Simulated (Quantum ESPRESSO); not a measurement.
# InP (F-43m): modes at Γ and the response to a field

Aim: the zone-centre modes of InP (F-43m).

Method: DFT LDA, scalar-relativistic, plane waves, PseudoDojo norm-conserving pseudopotentials, in Quantum ESPRESSO 7.5.

**What experiment says.**

For InP, zinc blende (B3) (undoped (001) wafer, vertical gradient freeze, not indented), “Effect of the Indentation Load on the Raman Spectra of the InP Crystal” (2022, pmc:9331096) gives, by confocal micro-Raman, 532 nm: Raman mode (TO) 306.9 ± 0.3 cm⁻¹ [TO mode is forbidden in backscattering from a (001) surface, so the line is weak].

Report form: the programs' logs are mostly left out.

The database entry behind the starting cell differs from later determinations by our own check (0.1 to 0.3 % short, probably kX units), so it need not match the best structure at ambient conditions.

### Step 1. Set-up

The structure is cubic, space group F-43m (No. 216). The conventional cell has a = 5.861 Å, b = 5.861 Å, c = 5.861 Å, α = 90.00°, β = 90.00°, γ = 90.00°. Nearest to In lie 4 P at 2.54 Å. P has 4 In at 2.54 Å nearest. Farther neighbours are not listed.

### Step 2. A probe with smearing

A cheap run with smearing and empty bands tells whether the crystal has a gap, which decides between fixed occupations and smearing later on.

Contents of probe.in:

```
&CONTROL
  calculation = 'scf'
  prefix      = 'x'
  outdir      = './tmp'
  pseudo_dir  = './pseudo'
  tprnfor     = .true.
  tstress     = .true.
  verbosity   = 'high'
/
&SYSTEM
  ibrav       = 2
  celldm(1)   = 11.07568482
  nat         = 2
  ntyp        = 2
  ecutwfc     = 77.0
  occupations = 'smearing'
  smearing    = 'gaussian'
  degauss     = 0.01
/
&ELECTRONS
  conv_thr         = 1.0d-07
  mixing_beta      = 0.7
  electron_maxstep = 100
/
ATOMIC_SPECIES
 In    114.8180  In.upf
 P      30.9738  P.upf
ATOMIC_POSITIONS crystal
 In     0.000000000   0.000000000   0.000000000
 P      0.250000000   0.250000000   0.250000000
K_POINTS automatic
 6 6 6 0 0 0
```

Launch:

```
> OMP_NUM_THREADS=1 mpirun -n 4 pw.x -nk 4 -in probe.in > probe.out
```

The job ended after 3.8 s (4 MPI ranks of Arm Neoverse V1, shared host).

Numbers from this step:

- volume per atom: 25.17 Å³
- pressure: -1.392 GPa
- gap on the k-mesh: 0.4829 eV

A gap of 0.48 eV opens on this mesh, so the crystal is taken as an insulator; the start stands at -1.4 GPa.

### Step 3. Relaxation

The relaxation runs at a cutoff a fifth above that of the response, since stress converges more slowly with the basis than frequencies do. Forces and stress are brought to rest with tight thresholds.

Contents of relax.in:

```
&CONTROL
  calculation   = 'vc-relax'
  prefix        = 'x'
  outdir        = './tmp'
  pseudo_dir    = './pseudo'
  tprnfor       = .true.
  tstress       = .true.
  forc_conv_thr = 2.0d-05
  etot_conv_thr = 1.0d-07
  nstep         = 40
/
&SYSTEM
  ibrav       = 2
  celldm(1)   = 11.07568482
  nat         = 2
  ntyp        = 2
  ecutwfc     = 92
  occupations = 'fixed'
  nbnd        = 11
/
&ELECTRONS
  conv_thr         = 1.0d-11
  mixing_beta      = 0.7
  electron_maxstep = 100
/
&IONS
/
&CELL
  press_conv_thr = 0.2
/
ATOMIC_SPECIES
 In    114.8180  In.upf
 P      30.9738  P.upf
ATOMIC_POSITIONS crystal
 In     0.000000000   0.000000000   0.000000000
 P      0.250000000   0.250000000   0.250000000
K_POINTS automatic
 10 10 10 0 0 0
```

Launch:

```
> OMP_NUM_THREADS=1 mpirun -n 4 pw.x -nk 4 -in relax.in > relax.out
```

Run time: 65 s. Hardware: 4 MPI ranks.

Relaxation path:

```
step  energy less that of the first step (eV)  largest force (eV/Å)  pressure (GPa)  volume (Å³)
   1                                   0.0000                0.0000           -1.34        50.33
   2                                  -0.0024                0.0000           -0.89        49.99
   3                                  -0.0041                0.0000           -0.18        49.48
   4                                  -0.0042                0.0000            0.00        49.35
   5                                  -0.0042                0.0000            0.00        49.35
   6                                  -0.0042                0.0000            0.00        49.35
```

```
conventional cell, symmetrised  before  after  change
                         a (Å)   5.861  5.823  -0.7 %
                         b (Å)   5.861  5.823  -0.7 %
                         c (Å)   5.861  5.823  -0.7 %
              volume (Å³/atom)   25.17  24.67  -2.0 %
```

Final coordinates:

```xyz
2
Lattice="-2.9113 0.0000 2.9113 0.0000 2.9113 2.9113 -2.9113 2.9113 0.0000" Properties=species:S:1:pos:R:3 pbc="T T T"
In    0.0000    0.0000    0.0000
P    -1.4556    1.4556    1.4556
```

The last row of the table of steps is pw.x's closing run on a basis chosen anew for the final cell, so its energy can jump.

Numbers from this step:

| Quantity | Value |
| --- | --- |
| volume per atom | 24.67 Å³ |
| pressure | 0.004 GPa |
| gap on the k-mesh | 0.5949 eV |

The volume changes by -2.0 % from the cell with which this run began.

### Step 4. Ground state

The response is built on this ground state, so it is converged far tighter than an energy would need. With a gap, occupations are fixed, which also allows the response to an electric field.

Contents of scf.in:

```
&CONTROL
  calculation = 'scf'
  prefix      = 'x'
  outdir      = './tmp'
  pseudo_dir  = './pseudo'
  tprnfor     = .true.
  tstress     = .true.
/
&SYSTEM
  ibrav       = 2
  celldm(1)   = 11.00299942
  nat         = 2
  ntyp        = 2
  ecutwfc     = 77.0
  occupations = 'fixed'
  nbnd        = 11
/
&ELECTRONS
  conv_thr         = 1.0d-12
  mixing_beta      = 0.7
  electron_maxstep = 100
/
ATOMIC_SPECIES
 In    114.8180  In.upf
 P      30.9738  P.upf
ATOMIC_POSITIONS crystal
 In     0.000000000   0.000000000   0.000000000
 P      0.250000000   0.250000000   0.250000000
K_POINTS automatic
 12 12 12 0 0 0
```

Launch:

```
> OMP_NUM_THREADS=1 mpirun -n 4 pw.x -nk 4 -in scf.in > scf.out
```

Elapsed: 19 s, on 4 MPI ranks; 74 s of CPU time.

This step gave:

```yaml
gap_on_the_k_mesh: 0.5952 eV
```

The cell stands at 0.004 GPa, close enough for phonons.

### Step 5. Linear response at Γ

At q = 0 one unit cell holds all displacements; symmetry groups them into irreducible representations that are solved one by one. The response to a field gives ε∞ and the Born charges, which polar modes need.

Contents of ph.in:

```
phonons
&INPUTPH
  prefix = 'x'
  outdir = './tmp'
  fildyn = 'g.dyn'
  tr2_ph = 1.0d-18
  epsil  = .true.
/
0.000000000000 0.000000000000 0.000000000000
```

Launch:

```
> OMP_NUM_THREADS=1 mpirun -n 4 ph.x -nk 4 -in ph.in > ph.out
```

Wall time 7.5 min (4 MPI ranks).

Numbers from this step:

```yaml
miss_of_the_charge_sum_rule: 0.02249 e
largest_acoustic_frequency_at_the_zone_centre_before_the_sum_rule: 2.04 cm⁻¹
highest_optical_zone_centre_mode_no_lo_to_term: 304.2 cm⁻¹
lowest_optical_zone_centre_mode: 304.2 cm⁻¹
mean_high_frequency_dielectric_constant: 13.17
largest_born_charge_in_size_third_of_the_trace: 2.492 e
```

Born charge (rows field, columns displacement), before the sum rule (e), principal values of the symmetric part by kind of site:

```
atom  atoms with these values    low  middle   high   mean
 In1                        1   2.47    2.47   2.47   2.47
  P2                        1  -2.49   -2.49  -2.49  -2.49
```

In full for In1:

```
2.47 0.00 0.00
0.00 2.47 0.00
0.00 0.00 2.47
```

High-frequency dielectric tensor:

```
13.17  0.00  0.00
 0.00 13.17  0.00
 0.00  0.00 13.17
```

The acoustic modes at Γ come out as far as 2.0 cm⁻¹ from zero, where they should vanish, a small numerical error; the Born charges miss their sum rule by 0.022 e, which is fair.

### Step 6. Zone-centre analysis

A rigid shift of the crystal must cost nothing, but grids and finite bases break this; the acoustic sum rule is imposed before the matrix is diagonalised again. With Born charges the intensities follow, and the static dielectric tensor.

Contents of dynmat.in:

```
&INPUT
  fildyn = 'g.dyn'
  asr    = 'simple'
  fileig = 'dynmat.eig'
  lperm  = .true.
/
```

Launch:

```
> dynmat.x -in dynmat.in > dynmat.out
```

The job ended after 0.45 s (1 thread).

Read from the output:

```
mean static dielectric constant : 15.89
```

Unit eigenvectors of the mass-weighted matrix after the sum rule; no LO-TO term. Modes at Γ, with each element's share of the kinetic energy:

```
mode  frequency (cm⁻¹)  symmetry  In %  P %
   1               0.0  acoustic    79   21
   2               0.0  acoustic    79   21
   3               0.0  acoustic    79   21
   4             304.2        T2    21   79
   5             304.2        T2    21   79
   6             304.2        T2    21   79
```

Displacements in mode 6 (304.2 cm⁻¹), the largest set to 1:
```
In1  0.00  0.00 -0.27
P2   0.00  0.00  1.00
```

Degenerate modes summed, no LO-TO term. Lines of the infrared spectrum (strongest = 100):

```
position (cm⁻¹)  lines merged  label  IR intensity, relative
            304             3     T2                     100
```

Static dielectric tensor (ions relaxed, fixed cell):

```
15.89  0.00  0.00
 0.00 15.89  0.00
 0.00  0.00 15.89
```

The rule moves no optical mode by more than 0.1 cm⁻¹.

### Step 7. Modes along a direction of q (1 0 0)

A longitudinal polar mode sets up a macroscopic field that stiffens it; the term hangs on the direction from which q goes to zero.

Contents of dynmat.in:

```
&INPUT
  fildyn = 'g.dyn'
  asr    = 'simple'
  fileig = 'dynmat.eig'
  q(1)   = 1.0
  q(2)   = 0.0
  q(3)   = 0.0
/
```

Launch:

```
> dynmat.x -in dynmat.in > dynmat.out
```

Elapsed: 0.44 s, on 1 thread.

Read from the output:

| Property | Result |
| --- | --- |
| highest mode moved by the LO-TO term | 334.1 cm⁻¹ |

Zone-centre frequencies as printed; negative means imaginary. Modes:

```
mode  frequency (cm⁻¹)
   1                 0
   2                 0
   3                 0
   4             304.2
   5             304.2
   6             334.1
```

The field moves one mode, from 304 to 334 cm⁻¹; the others stay.

### Step 8. Ground state, volume × 0.94

Bonds stiffen under compression, so frequencies follow the volume; the atoms are not relaxed anew.

scf.in: that of step 4 with these lines changed.

```diff
@@ -10,3 +10,3 @@
   ibrav       = 2
-  celldm(1)   = 11.00299942
+  celldm(1)   = 10.77838539
   nat         = 2
```

Launch:

```
> OMP_NUM_THREADS=1 mpirun -n 4 pw.x -nk 4 -in scf.in > scf.out
```

Elapsed: 18 s, on 4 MPI ranks.

This step gave:

```yaml
volume_per_atom: 23.19 Å³
pressure: 5.087 GPa
gap_on_the_k_mesh: 0.9319 eV
```

### Step 9. Zone-centre response, volume × 0.94

It starts from a fresh copy of the ground state of step 8.

ph.in: that of step 5 with these lines changed.

```diff
@@ -4,3 +4,3 @@
   outdir = './tmp'
-  fildyn = 'g.dyn'
+  fildyn = 's.dyn'
   tr2_ph = 1.0d-18
```

Launch:

```
> OMP_NUM_THREADS=1 mpirun -n 4 ph.x -nk 4 -in ph.in > ph.out
```

The job ended after 3.2 min (4 MPI ranks).

The run was cut off at its time limit.

### Step 10. Self-consistent run for the response, volume × 0.97

scf.in: that of step 8 with these lines changed.

```diff
@@ -10,3 +10,3 @@
   ibrav       = 2
-  celldm(1)   = 10.77838539
+  celldm(1)   = 10.89185041
   nat         = 2
```

Launch:

```
> OMP_NUM_THREADS=1 mpirun -n 4 pw.x -nk 4 -in scf.in > scf.out
```

The job ended after 19 s (4 MPI ranks).

Read from the output:

* volume per atom: 23.93 Å³
* pressure: 2.332 GPa
* gap on the k-mesh: 0.7615 eV

### Step 11. Linear response at Γ, volume × 0.97

It starts from a fresh copy of the ground state of step 10.

ph.in is that of step 9.

Launch:

```
> OMP_NUM_THREADS=1 mpirun -n 4 ph.x -nk 4 -in ph.in > ph.out
```

The job ended after 3.4 min (4 MPI ranks).

The run was cut off at its time limit.

### Step 12. Ground state, volume × 1.03

scf.in: that of step 10 with these lines changed.

```diff
@@ -10,3 +10,3 @@
   ibrav       = 2
-  celldm(1)   = 10.89185041
+  celldm(1)   = 11.11194709
   nat         = 2
```

Launch:

```
> OMP_NUM_THREADS=1 mpirun -n 4 pw.x -nk 4 -in scf.in > scf.out
```

The job ended after 19 s (4 MPI ranks).

This step gave:

| Quantity | Value |
| --- | --- |
| volume per atom | 25.41 Å³ |
| pressure | -1.963 GPa |
| gap on the k-mesh | 0.4331 eV |

### Step 13. Linear response at Γ, volume × 1.03

It starts from a fresh copy of the ground state of step 12.

ph.in is that of step 11.

Launch:

```
> OMP_NUM_THREADS=1 mpirun -n 4 ph.x -nk 4 -in ph.in > ph.out
```

Elapsed: 3.6 min, on 4 MPI ranks.

The run was cut off at its time limit.

### Step 14. Self-consistent run for the response, volume × 1.06

scf.in: that of step 12 with these lines changed.

```diff
@@ -10,3 +10,3 @@
   ibrav       = 2
-  celldm(1)   = 11.11194709
+  celldm(1)   = 11.21879929
   nat         = 2
```

Launch:

```
> OMP_NUM_THREADS=1 mpirun -n 4 pw.x -nk 4 -in scf.in > scf.out
```

The job ended after 21 s (4 MPI ranks).

Read from the output:

- volume per atom: 26.15 Å³
- pressure: -3.621 GPa
- gap on the k-mesh: 0.2759 eV

### Step 15. Zone-centre response, volume × 1.06

It starts from a fresh copy of the ground state of step 14.

ph.in is that of step 13.

Launch:

```
> OMP_NUM_THREADS=1 mpirun -n 4 ph.x -nk 4 -in ph.in > ph.out
```

The job ended after 4 min (4 MPI ranks).

The run was cut off at its time limit.

### Step 16. Outcome

| Property | Result |
| --- | --- |
| space group after relaxation | F-43m |
| volume per atom | 24.7 Å³ |
| gap on the k-mesh | 0.595 eV |
| highest optical zone-centre mode (no LO-TO term) | 304.2 cm⁻¹ |
| highest mode moved by the LO-TO term (probably not converged in the k mesh) | 334.1 cm⁻¹ |
| mean high-frequency dielectric constant (probably not converged in the k mesh) | 13.2 |
| largest Born charge in size (third of the trace) (probably not converged in the k mesh) | 2.49 e |
| mean static dielectric constant (probably not converged in the k mesh) | 15.9 |
| imaginary optical modes at the zone centre (no q mesh in this session) | none |

What this shows: At the LDA level the optical modes of InP (F-43m) at the zone centre (no LO-TO term) lie at 304 cm⁻¹. Along the directions run, the highest mode that the macroscopic field moves lies at 334 cm⁻¹. Lattice motion raises the mean dielectric constant from 13.17 to 15.89. ε∞, the Born charges and what follows from them are probably not converged in the k mesh. The Lyddane-Sachs-Teller relation holds: (ωLO/ωTO)² is 1.21 and ε₀/ε∞ is 1.21. These are harmonic frequencies at zero temperature: anharmonic shifts and linewidths and thermal expansion are left out.

Comparison with the measured values:

```
             quantity  measured  LDA PseudoDojo norm-conserving, Quantum ESPRESSO
Raman mode, TO (cm⁻¹)     306.9                                      304 (-0.9 %)
```

Measured values from pmc:9331096 (2022).

Verdict: The Raman mode is off by -0.9 %: good agreement. The grades are ours: good and fair within 3 and 7 % for the Raman mode. Zero-point motion and thermal expansion are not in the computed Raman mode. Limits of convergence are named above.

[Host names and launcher messages were left out of these logs when they were recorded.]

[Logs are printed without paths, hosts, clocks, repeated set-up lines and the standing remarks that a program may print on its own settings, such as how far it seeks lower states.]

[Hosts, paths, dates, database ids (printed as entryN), source tags and the programs' standing remarks are cut or masked in the printed files.]
